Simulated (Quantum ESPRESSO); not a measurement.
# Energy-loss spectra of BaO at finite momentum, part 2 of 2

What would EELS show for BaO at finite q? The cell comes from an older database entry, whose edges can differ from later determinations, mostly by under a per cent.

Quantum ESPRESSO 7.5; DFT, PBE, plane waves with norm-conserving potentials (PseudoDojo), scalar-relativistic, Liouville-Lanczos linear response at finite momentum transfer.

So far. Step 2 (Ground state): There is a gap, 2.08 eV on this mesh (points off the mesh can give less).

The database entry behind the starting cell differs from later determinations by our own check (about 0.7 % short), so it need not match the best structure at ambient conditions.

## Step 4: Loss function, TDDFT (continued)

|q| = 0.30 Å⁻¹. The momentum lies along (1.00, 0.00, 0.00); sum at mesh points, not converged in k. Loss function −Im 1/ε(q,E), q = 0.30 Å⁻¹ against energy loss; read off at these points:

```csv
energy loss (eV),"loss function −Im 1/ε(q,E), q = 0.30 Å⁻¹"
0.0,0
1.0,0.00147
2.0,0.00310
3.0,0.00511
4.0,0.00794
5.0,0.0129
6.0,0.0260
7.0,0.117
8.0,0.223
9.0,0.296
10.0,0.350
11.0,0.385
12.0,0.406
13.0,0.414
14.0,0.414
15.0,0.411
16.0,0.410
17.0,0.413
18.0,0.423
19.0,0.446
20.0,0.485
21.0,0.547
22.0,0.641
23.0,0.780
24.0,0.972
25.0,1.21
26.0,1.43
27.0,1.54
27.3,1.55
28.0,1.51
29.0,1.40
30.0,1.27
31.0,1.16
32.0,1.06
33.0,0.967
34.0,0.861
35.0,0.741
36.0,0.617
37.0,0.503
38.0,0.407
39.0,0.332
40.0,0.276
```

The loss function −Im 1/ε(q,E), q = 0.30 Å⁻¹ has its highest peak at 27.3 eV.

## Step 5: Loss function, RPA

The inverse dielectric function at finite momentum is what electrons and inelastic X-rays measure.

Input file eels.in:

```
&lr_input
  prefix = 'x'
  outdir = './tmp'
  restart = .false.
/
&lr_control
  calculator = 'lanczos'
  itermax = 300
  q1 = 0.18569
  q2 = 0.0
  q3 = 0.0
  approximation = 'RPA_with_CLFE'
  pseudo_hermitian = .true.
/
```

Input file spectrum.in:

```
&lr_input
  prefix = 'x'
  outdir = './tmp'
  eels = .true.
  itermax0 = 300
  itermax = 20000
  extrapolation = 'osc'
  epsil = 0.02205
  units = 1
  start = 0.0
  end = 40
  increment = 0.08
/
```

Run with:

```bash
mpirun -n 4 turbo_eels.x -nk 4 -in eels.in
turbo_spectrum.x -in spectrum.in
```

The log of the run:

```text
[banner, memory and clock lines left out]

     IMPORTANT: XC functional enforced from input :
     Exchange-correlation= PBE
                           (   1   4   3   4   0   0   0)
     Any further DFT definition will be discarded

     G-vector sticks info

     I. Timrov, N. Vast, R. Gebauer, and S. Baroni,
     Electron energy loss and inelastic x-ray scattering cross sections
     from time-dependent density-functional perturbation theory
     Phys. Rev. B 88, 064301 (2013); ibid. 91, 139901 (2015).

     I. Timrov, N. Vast, R. Gebauer, and S. Baroni,
[...]
Lanczos iteration:    299
     alpha(00000299)=  0.000000
     beta (00000299)= 45.629061
     gamma(00000299)= 45.629061
     z1=       1  0.000000000000000E+00  0.000000000000000E+00

     Lanczos iteration:    300
     alpha(00000300)=  0.000000
     beta (00000300)= 45.808352
     gamma(00000300)= 45.808352
     z1=       1 -0.480689102706902E-02 -0.225045253140049E-13
     End of Lanczos iterations

     Finished linear response calculation...

                                        0.00s GPU  (     150 calls)
                                        0.00s GPU  (    2700 calls)

     US routines

     EELS routines
                                        0.00s GPU  (     150 calls)
```

Elapsed: 3 min, on 4 MPI ranks of Arm Neoverse V1, shared host; peak memory 0.17 GiB; 12 min of CPU time.

Numbers from this step:

* f-sum rule violated by: 30.1 %

|q| = 0.30 Å⁻¹. The momentum lies along (1.00, 0.00, 0.00); sum at mesh points, not converged in k. Table of loss function −Im 1/ε(q,E), q = 0.30 Å⁻¹ by energy loss; read off at these points:

```csv
energy loss (eV),"loss function −Im 1/ε(q,E), q = 0.30 Å⁻¹"
0.0,0
2.0,0.00301
4.0,0.00761
6.0,0.0224
8.0,0.220
10.0,0.359
12.0,0.422
14.0,0.434
16.0,0.426
18.0,0.430
20.0,0.474
22.0,0.598
24.0,0.859
26.0,1.22
27.5,1.34
28.0,1.33
30.0,1.18
32.0,1.04
34.0,0.907
36.0,0.686
38.0,0.452
40.0,0.298
```

The loss function −Im 1/ε(q,E), q = 0.30 Å⁻¹ has its highest peak at 27.5 eV.

## Step 6: Outcome

| Quantity | Value |
| --- | --- |
| centre of weight of the strongest loss peak in the window (loss function, TDDFT, q = 0.30 per Å) | 28.2 eV |

**Reading.** At q = 0.30 Å⁻¹ the loss function has distinct maxima near 27.3 eV. Heights and fine structure depend on the k-mesh and the broadening typed, and on the length of the Lanczos chain. Spin-orbit coupling is left out although heavy atoms are present. The window ends at 40 eV, and stronger loss can lie above it. Excitons are missing, and the PBE gap shifts the onset of loss.

[Machine, clock, banner and «Message from routine» lines are left out of the logs.]

[Logs are printed without paths, hosts, clocks, repeated set-up lines and the standing remarks that a program may print on its own settings, such as how far it seeks lower states.]

[Hosts, paths, dates, database ids (printed as entryN), source tags and the programs' standing remarks are cut or masked in the printed files.]
